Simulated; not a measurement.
# Phonon-limited resistivity of Te2Pt (P-3m1)

Aim: how strongly do electrons couple to phonons in Te2Pt (P-3m1), and what resistivity does that give?

Calculated with an electronic-structure code; DFT PBE, scalar-relativistic, plane waves, PAW.

## Step 1: The starting structure

It takes space group P-3m1 (No. 164, trigonal). The conventional cell has a = 4.010 Å, b = 4.010 Å, c = 5.201 Å, α = 90.00°, β = 90.00°, γ = 120.00°. Te has 3 Pt at 2.66 Å nearest. Nearest to Pt lie 6 Te at 2.66 Å. Farther neighbours and most contacts between anions are not listed.

## Step 2: Rough relaxation

The start is far from rest, so a relaxation with loose thresholds does the first part.

The input, input.yaml:

```yaml
crystal:
  lattice:
    - [4.01, 0.0, 0.0]
    - [-2.005, 3.4727618692, 0.0]
    - [0.0, 0.0, 5.201]
  atoms:
    - { symbol: Te, position: [0.3333333333, 0.6666666667, 0.25] }
    - { symbol: Te, position: [0.6666666667, 0.3333333333, 0.75] }
    - { symbol: Pt, position: [0.0, 0.0, 0.0] }
kpoints:
  mp_grid: { grid: [6, 6, 4] }
hamiltonian:
  xc: pbe
scf:
  occupations: { method: gaussian, width: 0.1 }
output:
  forces: true
  stress: true
  eigenvalues: true
relax:
  adjacent_minimum: "off"
  f_tol: 0.05
  max_steps: 80
  cell: { stress_tol: 0.5 }
```

Command:

```bash
> dft run input.yaml --threads 4 --pin off --max-ram 10240MiB --backend cpu --events-out ev --progress --plain --runs-dir out
```

Numbers of over 12 decimals in the logs are rounded to 6 here.

Output:

```text
The last accepted step is kept in <dir> (removed where the run ends without a failure and the disk answers)
Engine: dft, x86_64-unknown-linux-gnu
Pseudopotentials: kind: paw
Pseudopotential: Te, paw, valence charge 16, recommended cutoff 420 eV (normal), Te.paw
Pseudopotential: Pt, paw, valence charge 18, recommended cutoff 420 eV (normal), Pt.paw
Functional definition: PBE
  parameter kappa = 0.804
  parameter beta = 0.066725
  exchange = pbe_x(kappa = kappa, mu = beta*pi^2/3)
  correlation = pbe_c(beta = beta)
Crystal: 3 atoms, lattice volume = 72.428 Å³
Basis set: ecut = 420 eV, 1409 PW (Γ), exchange–correlation on 54×54×72 points (8 copies of the dense FFT grid, shifted against one another)
Bands: 30, of which v1, the nominal top of the filled ones, is band 25 counted from 1 (24 counted from 0)
Symmetry: 12 space group operations
Space group: P-3m1 (ITA 164), of the structure as read, at distance tolerance 4.2e-5 Å
k-points: 24 of 144
Non-local potential: Te, projectors of the file, l = 0: 2, l = 1: 2, l = 2: 2, l = 3: 2
Non-local potential: Pt, projectors of the file, l = 0: 3, l = 1: 2, l = 2: 2, l = 3: 1
PAW form: soft (Blöchl's): semilocal exchange-correlation on the pseudo side does not see the compensation charge
PAW one-centre angular grid: Te, 590 points (default); XC on 64 Gauss nodes
PAW one-centre angular grid: Pt, 590 points (default); XC on 64 Gauss nodes
Initial density: superposition of atomic densities (neutral atoms: chi_scale 0, normalization atom), corrected by the library's trained network
Initial wavefunctions: pseudopotential atomic-orbital guess
Functional: x = pbe(κ = 0.804, μ = 0.219515), c = pbe(β = 0.066725)
SCF iter   1: F=—  HF=-26483.951244 eV  |F-HF|=—  |Δ(HF+E_count)|=         —  Δρ=2.76e-3  dr2=5.32e-3  ethr=1.77e-3  ⟨swp⟩=6.2  Hψ=3105  notcnv=0
preconditioner: auto → LDOS  [metal: Δε(μ)=0.084 eV  Ē_g=9.204 eV  σ=0.100 eV  W_gap=0.45  n_scr=22 (ndim 8)  ℏωp=20.5 eV  f_vac=0.015  D(μ)=0.70/eV (n_scr^D=2)  β→1.0]
SCF iter   2: F=—  HF=-26483.952944 eV  |F-HF|=—  |Δ(HF+E_count)|=   1.70e-3  Δρ=2.66e-3  dr2=7.08e-3  ethr=1.06e-5  ⟨swp⟩=2.0  Hψ=1524  notcnv=0  defer=1
SCF iter   3: F=—  HF=-26483.951125 eV  |F-HF|=—  |Δ(HF+E_count)|=   1.82e-3  Δρ=3.73e-4  dr2=1.09e-4  ethr=1.06e-5  ⟨swp⟩=2.0  Hψ=1272  notcnv=0  defer=1
SCF iter   4: F=—  HF=-26483.951102 eV  |F-HF|=—  |Δ(HF+E_count)|=   2.37e-5  Δρ=7.91e-5  dr2=7.85e-6  ethr=2.17e-7  ⟨swp⟩=2.0  Hψ=1273  notcnv=0  defer=1
SCF iter   5: F=—  HF=-26483.951089 eV  |F-HF|=—  |Δ(HF+E_count)|=   1.26e-5  Δρ=2.42e-5  dr2=8.05e-7  ethr=1.57e-8  ⟨swp⟩=2.0  Hψ=1208  notcnv=0  defer=1
SCF iter   6: F=-26483.951089 eV  HF=-26483.951089 eV  |F-HF|=4.00e-10  |Δ(HF+E_count)|=   1.25e-7  Δρ=4.52e-6  dr2=1.80e-8  ethr=2.00e-10  ⟨swp⟩=8.4  Hψ=3225  notcnv=0
SCF 1 converged in 6 iterations: F = -26483.951089 eV  dr2 = 1.80e-8
  greatest PAW one-centre occupation: 1.000 electrons in one spin orbital (limit 2), on the Pt atom at site 2 (counted from 0), in its partial waves of l = 0
relax step   1: F+E_penalty+E_count = -26483.95108887 eV  Δ(F+E_penalty+E_count) = +0.000e0 eV  max|allowed force component| = 1.040e0 eV/Å  Δτ_max = 0.0000 Å  P = +8.630 GPa  Ω = 72.428 Å³  (6 SCF iters, dr2 threshold 1.00e-7 eV, accepted)
Crystal: 3 atoms, lattice volume = 81.150 Å³
Basis set: ecut = 420 eV, 1573 PW (Γ), exchange–correlation on 54×54×72 points (8 copies of the dense FFT grid, shifted against one another)
Initial density: handed on by an earlier stage of this run
Initial wavefunctions: those handed on with the density
iter 1 solved again at ethr=7.70e-4 eV; its pass at ethr=3.10e-3 eV (dr2=3.85e-1 eV) is discarded
SCF iter   1: F=—  HF=-26483.737091 eV  |F-HF|=—  |Δ(HF+E_count)|=         —  Δρ=1.80e-2  dr2=3.87e-1  ethr=7.70e-4  ⟨swp⟩=1.0  Hψ=4344  notcnv=0
preconditioner: auto → LDOS  [metal: Δε(μ)=0.085 eV  Ē_g=8.175 eV  σ=0.100 eV  W_gap=0.42  n_scr=22 (ndim 8)  ℏωp=19.3 eV  f_vac=0.023  D(μ)=1.76/eV (n_scr^D=8)  β→1.0]
SCF iter   2: F=—  HF=-26483.699270 eV  |F-HF|=—  |Δ(HF+E_count)|=   3.78e-2  Δρ=6.65e-3  dr2=4.34e-2  ethr=7.70e-4  ⟨swp⟩=2.2  Hψ=1018  notcnv=0
SCF iter   3: F=—  HF=-26483.694913 eV  |F-HF|=—  |Δ(HF+E_count)|=   4.36e-3  Δρ=1.85e-3  dr2=2.94e-3  ethr=8.68e-5  ⟨swp⟩=2.0  Hψ=1543  notcnv=0
SCF iter   4: F=—  HF=-26483.694428 eV  |F-HF|=—  |Δ(HF+E_count)|=   4.85e-4  Δρ=2.56e-4  dr2=8.98e-5  ethr=5.88e-6  ⟨swp⟩=2.0  Hψ=1265  notcnv=0
SCF iter   5: F=—  HF=-26483.694432 eV  |F-HF|=—  |Δ(HF+E_count)|=   4.48e-6  Δρ=9.74e-5  dr2=9.04e-6  ethr=1.80e-7  ⟨swp⟩=2.0  Hψ=1217  notcnv=0
SCF iter   6: F=-26483.694431 eV  HF=-26483.694431 eV  |F-HF|=5.07e-8  |Δ(HF+E_count)|=   1.16e-6  Δρ=2.03e-5  dr2=2.40e-7  ethr=6.00e-10  ⟨swp⟩=6.5  Hψ=4019  notcnv=0
SCF 2 converged in 6 iterations: F = -26483.694431 eV  dr2 = 2.40e-7
relax step   2: F+E_penalty+E_count = -26483.69443097 eV  Δ(F+E_penalty+E_count) = +2.567e-1 eV  max|allowed force component| = 1.456e0 eV/Å  Δτ_max = 0.1947 Å  P = -7.541 GPa  Ω = 81.150 Å³  energy of the carried Pulay correction = -2.233e-3 eV  (6 SCF iters, dr2 threshold 3.00e-7 eV, rejected (line search))
Crystal: 3 atoms, lattice volume = 77.484 Å³
Basis set: ecut = 420 eV, 1529 PW (Γ), exchange–correlation on 54×54×72 points (8 copies of the dense FFT grid, shifted against one another)
iter 1 solved again at ethr=2.10e-4 eV; its pass at ethr=3.10e-3 eV (dr2=1.05e-1 eV) is discarded
SCF iter   1: F=—  HF=-26484.110763 eV  |F-HF|=—  |Δ(HF+E_count)|=         —  Δρ=1.10e-2  dr2=1.09e-1  ethr=2.10e-4  ⟨swp⟩=1.0  Hψ=3726  notcnv=0
preconditioner: auto → LDOS  [insulator: Δε(μ)=0.230 eV  Ē_g=8.653 eV  σ=0.100 eV  W_gap=0.68  n_scr=22 (ndim 8)  ℏωp=19.8 eV  f_vac=0.015  D(μ)=0.80/eV (n_scr^D=2)  ε∞_Penn≈6.2  β→1.0]
SCF iter   2: F=—  HF=-26484.124715 eV  |F-HF|=—  |Δ(HF+E_count)|=   1.40e-2  Δρ=1.11e-2  dr2=1.70e-1  ethr=2.10e-4  ⟨swp⟩=2.2  Hψ=1424  notcnv=0
SCF iter   3: F=—  HF=-26484.094978 eV  |F-HF|=—  |Δ(HF+E_count)|=   2.97e-2  Δρ=1.10e-3  dr2=6.37e-4  ethr=2.10e-4  ⟨swp⟩=2.0  Hψ=1162  notcnv=0  defer=8
SCF iter   4: F=—  HF=-26484.095133 eV  |F-HF|=—  |Δ(HF+E_count)|=   1.54e-4  Δρ=2.09e-4  dr2=2.59e-5  ethr=1.27e-6  ⟨swp⟩=2.0  Hψ=1272  notcnv=0  defer=9
SCF iter   5: F=—  HF=-26484.095141 eV  |F-HF|=—  |Δ(HF+E_count)|=   7.88e-6  Δρ=5.92e-5  dr2=2.41e-6  ethr=5.18e-8  ⟨swp⟩=2.0  Hψ=1210  notcnv=0  defer=9
SCF iter   6: F=—  HF=-26484.095139 eV  |F-HF|=—  |Δ(HF+E_count)|=   2.10e-6  Δρ=2.27e-5  dr2=4.63e-7  ethr=4.81e-9  ⟨swp⟩=2.0  Hψ=1211  notcnv=0  defer=9
SCF iter   7: F=—  HF=-26484.095139 eV  |F-HF|=—  |Δ(HF+E_count)|=   1.73e-8  Δρ=5.05e-6  dr2=1.76e-8  ethr=9.27e-10  ⟨swp⟩=2.0  Hψ=1208  notcnv=0  defer=9
SCF iter   8: F=-26484.095139 eV  HF=-26484.095139 eV  |F-HF|=4.47e-10  |Δ(HF+E_count)|=   1.09e-8  Δρ=1.01e-6  dr2=5.04e-10  ethr=6.00e-12  ⟨swp⟩=7.9  Hψ=2933  notcnv=0
SCF 3 converged in 8 iterations: F = -26484.095139 eV  dr2 = 5.04e-10
relax step   3: F+E_penalty+E_count = -26484.09513863 eV  Δ(F+E_penalty+E_count) = -1.440e-1 eV  max|allowed force component| = 2.054e-1 eV/Å  Δτ_max = 0.0451 Å  P = -0.859 GPa  Ω = 77.484 Å³  energy of the carried Pulay correction = -1.326e-3 eV  (8 SCF iters, accepted)
[...]
relax step   4: F+E_penalty+E_count = -26484.10016455 eV  Δ(F+E_penalty+E_count) = -5.026e-3 eV  max|allowed force component| = 6.845e-2 eV/Å  Δτ_max = 0.0430 Å  P = -0.353 GPa  Ω = 78.744 Å³  energy of the carried Pulay correction = -1.642e-3 eV  (5 SCF iters, dr2 threshold 3.00e-7 eV, accepted)
[...]
relax step   5: F+E_penalty+E_count = -26484.10263581 eV  Δ(F+E_penalty+E_count) = -2.471e-3 eV  max|allowed force component| = 1.626e-2 eV/Å  Δτ_max = 0.0117 Å  P = +0.053 GPa  Ω = 78.055 Å³  energy of the carried Pulay correction = -1.470e-3 eV  (5 SCF iters, dr2 threshold 3.00e-7 eV, accepted)
Basis set: ecut = 420 eV, 1555 PW (Γ), exchange–correlation on 60×60×80 points (8 copies of the dense FFT grid, shifted against one another)
Initial wavefunctions: pseudopotential atomic-orbital guess (no wavefunctions were taken with the density)
iter 1 solved again at ethr=1.68e-7 eV; its pass at ethr=3.10e-3 eV (dr2=8.39e-5 eV) is discarded
SCF iter   1: F=—  HF=-26484.102606 eV  |F-HF|=—  |Δ(HF+E_count)|=         —  Δρ=3.87e-4  dr2=3.71e-6  ethr=1.68e-7  ⟨swp⟩=3.9  Hψ=4909  notcnv=0
preconditioner: auto → LDOS  [insulator: Δε(μ)=0.180 eV  Ē_g=8.725 eV  σ=0.100 eV  W_gap=0.58  n_scr=22 (ndim 8)  ℏωp=19.7 eV  f_vac=0.020  D(μ)=0.76/eV (n_scr^D=2)  ε∞_Penn≈6.1  β→1.0]
SCF iter   2: F=—  HF=-26484.103898 eV  |F-HF|=—  |Δ(HF+E_count)|=   1.29e-3  Δρ=2.29e-5  dr2=2.62e-7  ethr=7.42e-9  ⟨swp⟩=2.0  Hψ=1321  notcnv=0
SCF iter   3: F=—  HF=-26484.103897 eV  |F-HF|=—  |Δ(HF+E_count)|=   2.94e-7  Δρ=7.83e-6  dr2=6.62e-8  ethr=5.24e-10  ⟨swp⟩=2.0  Hψ=1233  notcnv=0
SCF iter   4: F=—  HF=-26484.103897 eV  |F-HF|=—  |Δ(HF+E_count)|=   1.11e-7  Δρ=2.32e-6  dr2=5.31e-9  ethr=1.32e-10  ⟨swp⟩=2.0  Hψ=1225  notcnv=0
SCF iter   5: F=-26484.103897 eV  HF=-26484.103897 eV  |F-HF|=8.15e-10  |Δ(HF+E_count)|=   5.01e-9  Δρ=1.01e-6  dr2=1.28e-9  ethr=6.00e-12  ⟨swp⟩=6.0  Hψ=2784  notcnv=0
SCF 6 converged in 5 iterations: F = -26484.103897 eV  dr2 = 1.28e-9
relax step   6: F+E_penalty+E_count = -26484.10389750 eV  Δ(F+E_penalty+E_count) = -1.262e-3 eV  max|allowed force component| = 1.632e-2 eV/Å  Δτ_max = 0.0000 Å  P = +0.042 GPa  Ω = 78.055 Å³  stress off target by 1.63e-1 GPa  SCF on the basis re-selected at this cell (its energy is not comparable with the rows above)  (5 SCF iters)
basis re-selected at this cell: Δ(F+E_penalty+E_count) = -1.262e-3 eV, ΔP = -0.011 GPa vs the last step (what re-selecting the basis moved, of the pressure what is left beyond the Pulay correction that the steps carried, after the strain that the cell walked since its last selection, with what the two solves' SCF thresholds leave and, on support functions, any second-order correction that the steps lacked; it is no measure of the basis error at this ecutwfc). The dense FFT grid was sized anew with the basis: this SCF ran on 30×30×40 points, the steps before it on 27×27×36, so part of this shift can come from that change (see relax.cell in the input reference). [rest of the remark cut]
SCF converged after 5 iterations
Free energy (F): -26484.103897 eV
Harris-Foulkes:  -26484.103897 eV  (|F-HF|=8.15e-10)
Internal energy: -26484.100101 eV  (E = F + TS)
E sigma→0 (E₀):  -26484.101999 eV
Entropy (-TS):   -0.003797 eV (-1.266 meV/atom)
Fermi energy:    12.633794 eV
--- Per-component energies (eV) ---
  E_band       = -749.005315
  E_kinetic    = 998.921896
  E_local      = -4745.334934  (includes V_loc(G=0)·N_el)
  E_nonlocal   = -421.574283
  E_hartree    = 2489.910227
  E_xc         = -510.715439
  E_vxc        = -511.620121  (∫ρ·V_xc dr)
  E_paw        = -18779.063358  (= ΣΔE_a)
  E_vpaw       = -1049.216380  (= ΣTr[D̂ρ^β])
  E_aug_tail   = -0.000140  (compensation charges beyond the density's cutoff)
  E_ewald      = -5516.244070
  E_smearing   = -0.003797  (= −TS)
  E_closure    = 0.000000  (closes the sum)
  Σ components = -26484.103897   (vs F -26484.103897, Δ=0.00e0)
--- Forces (eV/Å), atoms counted from 1 ---
  atom   1  Te    -0.00000000    -0.00000000     0.01632057
  atom   2  Te    -0.00000000     0.00000000    -0.01632057
  atom   3  Pt     0.00000000     0.00000000     0.00000000
  max |Σ_I F_I| component: 3.47e-18 eV/Å
--- Stress (GPa, compression-positive) ---
       -0.017945      -0.000000      -0.000000
       -0.000000      -0.017945      -0.000000
       -0.000000      -0.000000       0.162611
  P = ⅓ Tr σ = 0.0422 GPa (0.422 kbar)
--- Band table (eV; the first three rows and the last of 24) ---
  k-point 0: bands = [... 21 lower, 10.0596, 12.1390, 12.1390, 13.7154, 13.7154, 13.8843, 15.5558, 16.5632, ... 1 higher]
  k-point 1: bands = [... 21 lower, 10.1287, 11.8310, 11.8310, 12.5741, 14.2029, 14.2029, 16.0056, 17.4588, ... 1 higher]
  k-point 2: bands = [... 21 lower, 10.4228, 11.1197, 11.5940, 11.5940, 14.6884, 14.6884, 16.7521, 17.7792, ... 1 higher]
  k-point 23: bands = [... 21 lower, 8.8814, 9.2771, 10.0833, 10.0833, 14.7913, 14.7913, 18.1128, 19.1012, ... 1 higher]
--- Relaxed structure (5 steps of the walk, 4 accepted, 1 SCFs on fresh bases) ---
  F+E_penalty+E_count = -26484.10389750 eV   max|allowed force component| = 1.632e-2 eV/Å   (the final SCF, on the basis selected at the relaxed cell)
  cell:  # Å, volume = 78.0545 Å³
    - [4.088807, 0, 0]
    - [-2.044404, 3.541011, 7.22218532205933e-18]
    - [0, 1.0816343669661287e-17, 5.391061]
  atoms:
    - { symbol: Te, position: [0.333333, 0.666667, 0.252660] }
    - { symbol: Te, position: [0.666667, 0.333333, 0.747340] }
    - { symbol: Pt, position: [0, 0, 0] }
```

Elapsed: 3.6 s, on 4 threads of Intel Xeon 6975P-C (Granite Rapids), shared host; peak memory 0.49 GiB; 12 s of CPU time.

Step by step:

| step | energy less that of the first step (eV) | largest force component (eV/Å) | pressure (GPa) | volume (Å³) |
| --- | --- | --- | --- | --- |
| 1 | 0.0000 | 1.0403 | 8.63 | 72.43 |
| 2 | 0.2567 | 1.4560 | -7.54 | 81.15 |
| 3 | -0.1441 | 0.2054 | -0.86 | 77.48 |
| 4 | -0.1491 | 0.0684 | -0.35 | 78.74 |
| 5 | -0.1515 | 0.0163 | 0.05 | 78.05 |
| 6* | -0.1528 | 0.0163 | 0.04 | 78.05 |

Relaxation steps marked * repeat the geometry before them on a plane-wave basis chosen anew for their cell, so energy and pressure can jump there. Relaxation step 2 was tried and not accepted.

The run keeps the 12 symmetry operations that it works with, so distortions that break them were not tested.

| conventional cell, symmetrised | before | after | change |
| --- | --- | --- | --- |
| a (Å) | 4.010 | 4.089 | +2.0 % |
| b (Å) | 4.010 | 4.089 | +2.0 % |
| c (Å) | 5.201 | 5.391 | +3.7 % |
| volume (Å³/atom) | 24.14 | 26.02 | +7.8 % |

The atoms that moved most (Å, as changes of fractional coordinates times the final cell):

| atom | dx | dy | dz | length |
| --- | --- | --- | --- | --- |
| Te2 | 0.000 | 0.000 | -0.014 | 0.014 |
| Te1 | 0.000 | 0.000 | 0.014 | 0.014 |

Final coordinates:

```cif
data_structure
_symmetry_space_group_name_H-M 'P 1'
_symmetry_Int_Tables_number 1
_cell_length_a 4.0888
_cell_length_b 4.0888
_cell_length_c 5.3911
_cell_angle_alpha 90.000
_cell_angle_beta 90.000
_cell_angle_gamma 120.000
_cell_volume 78.05
loop_
_atom_site_label
_atom_site_type_symbol
_atom_site_fract_x
_atom_site_fract_y
_atom_site_fract_z
_atom_site_occupancy
Te1 Te 0.33333 0.66667 0.25266 1
Te2 Te 0.66667 0.33333 0.74734 1
Pt3 Pt 0.00000 0.00000 0.00000 1
```

Numbers from this step:

```
pressure          : 0.04224 GPa
volume per atom   : 26.02 Å³
metallic on mesh  : yes
gap on the k-mesh : 0 eV
```

The largest force is now 0.016 eV/Å and the largest stress component 0.16 GPa.

(Part 1 of 4 ends here.)

[Logs are printed without paths, hosts, clocks, repeated set-up lines and the standing remarks that a program may print on its own settings, such as how far it seeks lower states.]

[Hosts, paths, dates, database ids (printed as entryN), source tags and the programs' standing remarks are cut or masked in the printed files.]
